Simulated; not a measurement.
# Collinear magnetic orders of hypothetical EuSn2, part 2 of 2

Aim: find out whether hypothetical EuSn2 carries moments, and which collinear order costs least.

Plane-wave spin-polarised DFT; first run at PBE with U = 7.8 eV on Eu f; each input names its own settings.

So far, largest site moment (μB): step 4 (run 1 (ferro +)) 6.96.

In doubt: couplings from runs with rigid moments are approximate, which bears on exchange couplings and what follows from them.

### Step 5. Run 2 (antiferro q=(0,1/2,0) +−)

Level of this step: PBE with U = 7.8 eV on Eu f; plane-wave spin-polarised DFT, collinear, default PAW files, self-consistent single point.

Wavevectors q are in fractions of the reciprocal vectors of the first cell as typed.

Now an order with opposed moments, at the same cutoff and smearing.

The cell is doubled to 6 atoms to hold this order.

The input, input.yaml:

```yaml
crystal:
  lattice:
    - [4.62614342, 3.0e-07, 0.0]
    - [-4.62614394, 8.01271516, 0.0]
    - [0.0, 0.0, 5.29247973]
  atoms:
    - { symbol: Eu, position: [0.0, 0.0, 0.0], spin: 7.0 }
    - { symbol: Eu, position: [0.0, 0.5, 0.0], spin: -7.0 }
    - { symbol: Sn, position: [0.66666667, 0.166666665, 0.61792055] }
    - { symbol: Sn, position: [0.66666667, 0.666666665, 0.61792055] }
    - { symbol: Sn, position: [0.33333333, 0.333333335, 0.38207945] }
    - { symbol: Sn, position: [0.33333333, 0.833333335, 0.38207945] }
magnetization:
  spin_polarized: true
kpoints:
  mp_grid: { grid: [10, 5, 8] }
hamiltonian:
  xc: pbe
  hubbard: { sites: [{ species: Eu, l: f, u_eff: 7.8 }] }
scf:
  occupations: { method: fermi_dirac, width: 0.05 }
  lower_state_search: "off"
checkpoint:
  write: ground.run
  compress: false
  write_wavefunctions: false
  write_every: 100000
```

The run is started by

```
$ dft run input.yaml --threads 2 --pin off --max-ram 5120MiB --backend cpu --events-out ev --progress --plain --runs-dir out
```

Numbers of over 12 decimals in the logs are rounded to 6 here.

The log of the run:

```text
[...]
Crystal: 6 atoms, lattice volume = 196.181 Å³
Basis set: ecut = 420 eV, 3825 PW (Γ)
Bands: 63, of which v1, the nominal top of the filled ones, is band 45 counted from 1 (44 counted from 0)
Symmetry: 4 space group operations
[...]
k-points: 126 of 400
[...]
Starting moments: Σ|m| = 14 μB on 2 of 6 sites
Starting magnetic order: antiferromagnet; a translation exchanges its spin sublattices: spin-degenerate at every k-point
[...]
SCF iter   1: F=—  HF=-41628.790025 eV  |F-HF|=—  |Δ(HF+E_count)|=         —  Δρ=1.84e-1 (↑1.84e-1 ↓1.84e-1)  dr2=5.74e0  dr2_m=5.92e1  M=0.000 μB ∫|m|=15.161 μB  β_m=1.00  ethr=3.10e-3  ⟨swp⟩=6.2  Hψ=33430  notcnv=0  defer=30
[...]
SCF iter  15: F=-41632.432272 eV  HF=-41632.432272 eV  |F-HF|=2.90e-9  |Δ(HF+E_count)|=   1.97e-9  Δρ=4.82e-7 (↑4.82e-7 ↓4.82e-7)  dr2=6.14e-9  dr2_m=2.07e-11  M=0.000 μB ∫|m|=14.447 μB  ethr=1.11e-10  ⟨swp⟩=3.1  Hψ=19582  notcnv=0
SCF 1 converged in 15 iterations: F = -41632.432272 eV  dr2 = 6.14e-9
[...]
SCF converged after 15 iterations
Magnetization: 0.0000 μB (45.0000 up, 45.0000 down)
Absolute magnetization: 14.4488 μB (∫|ρ↑−ρ↓|, with the PAW one-centre terms)
[...]
Per-site moments (μB) at R_I (Å): [(6.977938, 1.381894), (-6.977938, 1.381894), (0.00600622, 1.216120), (-0.00600622, 1.216120), (-0.00600622, 1.216120), (0.00600622, 1.216120)]
Free energy (F): -41632.432272 eV
[...]
Internal energy: -41632.426457 eV  (E = F + TS)
E sigma→0 (E₀):  -41632.429364 eV
Entropy (-TS):   -0.005815 eV (-0.969 meV/atom)
Fermi energy:    9.880836 eV
[...]
Occupation matrices written to <dir>
```

It took 79 s on 2 threads of Arm Neoverse V1, shared host; peak memory 2.3 GiB; 2.6 min of CPU time.

Site moment by atom:

```
atom  site moment (μB)
 Eu1              6.98
 Eu2             -6.98
 Sn3              0.01
 Sn4             -0.01
 Sn5             -0.01
 Sn6              0.01
```

The run ends antiferromagnetic, with moments up to 6.98 μB, 1.75 meV an atom below the first run in free energy.

### Step 6. Run 3 (antiferro q=(0,0,1/2) +−)

The density is converged from the given moments; the state reached depends on that start.

The cell is doubled to 6 atoms to hold this order.

This run holds the same structure in another cell (b 9.252 → 4.626 Å, c 5.292 → 10.585 Å).

input.yaml, the sections that differ from step 5:

```yaml
crystal:
  lattice:
    - [4.62614342, 3.0e-07, 0.0]
    - [-2.31307197, 4.00635758, 0.0]
    - [0.0, 0.0, 10.58495946]
  atoms:
    - { symbol: Eu, position: [0.0, 0.0, 0.0], spin: 7.0 }
    - { symbol: Eu, position: [0.0, 0.0, 0.5], spin: -7.0 }
    - { symbol: Sn, position: [0.66666667, 0.33333333, 0.308960275] }
    - { symbol: Sn, position: [0.66666667, 0.33333333, 0.808960275] }
    - { symbol: Sn, position: [0.33333333, 0.66666667, 0.191039725] }
    - { symbol: Sn, position: [0.33333333, 0.66666667, 0.691039725] }
kpoints:
  mp_grid: { grid: [10, 10, 4] }
# magnetization, hamiltonian, scf, checkpoint: as in step 5
```

The log of the run:

```text
[...]
Crystal: 6 atoms, lattice volume = 196.181 Å³
Basis set: ecut = 420 eV, 3833 PW (Γ)
Bands: 63, of which v1, the nominal top of the filled ones, is band 45 counted from 1 (44 counted from 0)
Symmetry: 12 space group operations
[...]
k-points: 50 of 400
[...]
Starting moments: Σ|m| = 14 μB on 2 of 6 sites
[...]
Per-site moments (μB) at R_I (Å): [(6.983947, 1.381894), (-6.983947, 1.381894), (-0.014311, 1.216120), (0.014311, 1.216120), (0.014311, 1.216120), (-0.014311, 1.216120)]
Free energy (F): -41632.437833 eV
[...]
Internal energy: -41632.431725 eV  (E = F + TS)
E sigma→0 (E₀):  -41632.434779 eV
Entropy (-TS):   -0.006109 eV (-1.018 meV/atom)
Fermi energy:    9.881535 eV
[...]
Occupation matrices written to <dir>
[key lines of the parts left out:]
SCF converged after 15 iterations
Magnetization: 0.0000 μB (45.0000 up, 45.0000 down)
```

The job ended after 28 s (2 threads; peak memory 1.2 GiB; 55 s of CPU time).

Site moment by atom:

```
atom  site moment (μB)
 Eu1              6.98
 Eu2             -6.98
 Sn3             -0.01
 Sn4              0.01
 Sn5              0.01
 Sn6             -0.01
```

The run ends antiferromagnetic, with moments up to 6.98 μB, 2.68 meV an atom below the first run in free energy.

### Step 7. Order 4, typed as antiferro q=(0,1/2,1/2) +−

This order needs a doubled cell of 6 atoms.

This run holds the same structure in another cell (b 4.626 → 9.252 Å, c 10.585 → 7.029 Å, α 90.0 → 48.8°, β 90.0 → 109.2°).

input.yaml, the sections that differ from step 6:

```yaml
crystal:
  lattice:
    - [4.62614342, 3.0e-07, 0.0]
    - [-4.62614394, 8.01271516, 0.0]
    - [-2.31307197, 4.00635758, 5.29247973]
  atoms:
    - { symbol: Eu, position: [0.0, 0.0, 0.0], spin: 7.0 }
    - { symbol: Eu, position: [0.0, 0.5, 0.0], spin: -7.0 }
    - { symbol: Sn, position: [0.66666667, 0.85770639, 0.61792055] }
    - { symbol: Sn, position: [0.66666667, 0.35770639, 0.61792055] }
    - { symbol: Sn, position: [0.33333333, 0.14229361, 0.38207945] }
    - { symbol: Sn, position: [0.33333333, 0.64229361, 0.38207945] }
kpoints:
  mp_grid: { grid: [9, 9, 9] }
# magnetization, hamiltonian, scf, checkpoint: as in step 6
```

The log of the run:

```text
[...]
Crystal: 6 atoms, lattice volume = 196.181 Å³
Basis set: ecut = 420 eV, 3835 PW (Γ)
Bands: 63, of which v1, the nominal top of the filled ones, is band 45 counted from 1 (44 counted from 0)
Symmetry: 4 space group operations
[...]
k-points: 205 of 729
[...]
Starting moments: Σ|m| = 14 μB on 2 of 6 sites
[...]
Per-site moments (μB) at R_I (Å): [(6.971844, 1.381894), (-6.971844, 1.381894), (0.011751, 1.216120), (-0.011751, 1.216120), (0.011751, 1.216120), (-0.011751, 1.216120)]
Free energy (F): -41632.425741 eV
[...]
Internal energy: -41632.419366 eV  (E = F + TS)
E sigma→0 (E₀):  -41632.422554 eV
Entropy (-TS):   -0.006375 eV (-1.062 meV/atom)
Fermi energy:    9.919319 eV
[...]
Occupation matrices written to <dir>
[key lines of the parts left out:]
SCF converged after 13 iterations
Magnetization: 0.0000 μB (45.0000 up, 45.0000 down)
```

Wall time 1.9 min (2 threads); peak memory 3.5 GiB; 3.7 min of CPU time.

The run ends antiferromagnetic, with moments up to 6.97 μB, 0.664 meV an atom below the first run in free energy.

### Step 8. Ranking

Lowest of the starts tried; no proof of the ground state. Ranking, by row:

```
               typed order        final state  order kept  energy over the lowest (meV an atom)  energy (meV a magnetic atom)  largest moment (μB)  net moment (μB a cell)  atoms
  antiferro q=(0,0,1/2) +-  antiferromagnetic         yes                                     0                             0                6.984                       0      6
  antiferro q=(0,1/2,0) +-  antiferromagnetic         yes                                 0.927                         2.781                6.978                       0      6
antiferro q=(0,1/2,1/2) +-  antiferromagnetic         yes                                 2.015                         6.046                6.972                       0      6
                   ferro +      ferromagnetic         yes                                  2.68                         8.039                6.958                   7.027      3
```

### Step 9. Against a Heisenberg model

Couplings from a run on the lowest state (rigid moments), for some of the shells:

```
 pair  distance (Å)  mean J (meV)  range within the shell (meV)
Eu–Eu          4.63       0.00689                             0
Eu–Eu          5.29        -0.108                             0
Eu–Eu          7.03        -0.132                             0
Eu–Eu          8.01       0.00818                             0
Eu–Eu          9.25       0.00339                             0
Eu–Eu          9.60       -0.0838                          0.13
Eu–Eu         10.59       0.00137                             0
```

With E = −Σ J e·e over ordered pairs, summed pair by pair out to 10.66 Å, the orders cost (meV a magnetic atom):

```
               typed order  self-consistent  from the couplings
  antiferro q=(0,0,1/2) +-              0.0                 0.0
  antiferro q=(0,1/2,0) +-              2.8                 2.6
antiferro q=(0,1/2,1/2) +-              6.0                 3.6
                   ferro +              8.0                 5.9
```

### Step 10. Results

| Property | Result |
| --- | --- |
| lowest state found | antiferromagnetic (typed antiferro q=(0,0,1/2) +−) |
| largest site moment in that state | 6.98 μB |
| net moment a cell in that state | 0 μB |
| next state | antiferromagnetic, 2.78 meV a magnetic atom higher |

**Reading.** Of the runs that finished, the antiferromagnetic state from the start «antiferro q=(0,0,1/2) +−» lies lowest, with moments up to 6.98 μB, 2.8 meV a magnetic atom below the next, another antiferromagnetic state. The moments on Eu change by no more than 1 % between the orders, so they keep their size. The couplings rank the orders as the self-consistent runs do; the largest miss is 2.47 meV, on an order at 6.05 meV. Over both relaxations the volume changed by +24.5 %. The shortest Eu–Eu distance went from 4.45 to 4.63 Å.

What this leaves open: The k meshes of the cells are not all equivalent, which blurs small differences. Only free energies at a smearing of 0.05 eV are compared; with states at the Fermi level the differences shift at zero width. Only the starts of this study were tried, which is no proof of the ground state: further patterns and wavevectors are not in the ranking. The program's own search for lower states was off in the run that this rests on. The 4f shell is half filled, so it carries no orbital moment to first order.

[Logs and program files are shortened in this print: banners, set-up blocks, solver, clock and traceback lines can be left out without a mark of their own.]

[Logs are printed without paths, hosts, clocks, repeated set-up lines and the standing remarks that a program may print on its own settings, such as how far it seeks lower states.]

[Hosts, paths, dates, database ids (printed as entryN), source tags and the programs' standing remarks are cut or masked in the printed files.]

[Where a cell is said to come from a database of computed structures, the database is the Materials Project.]
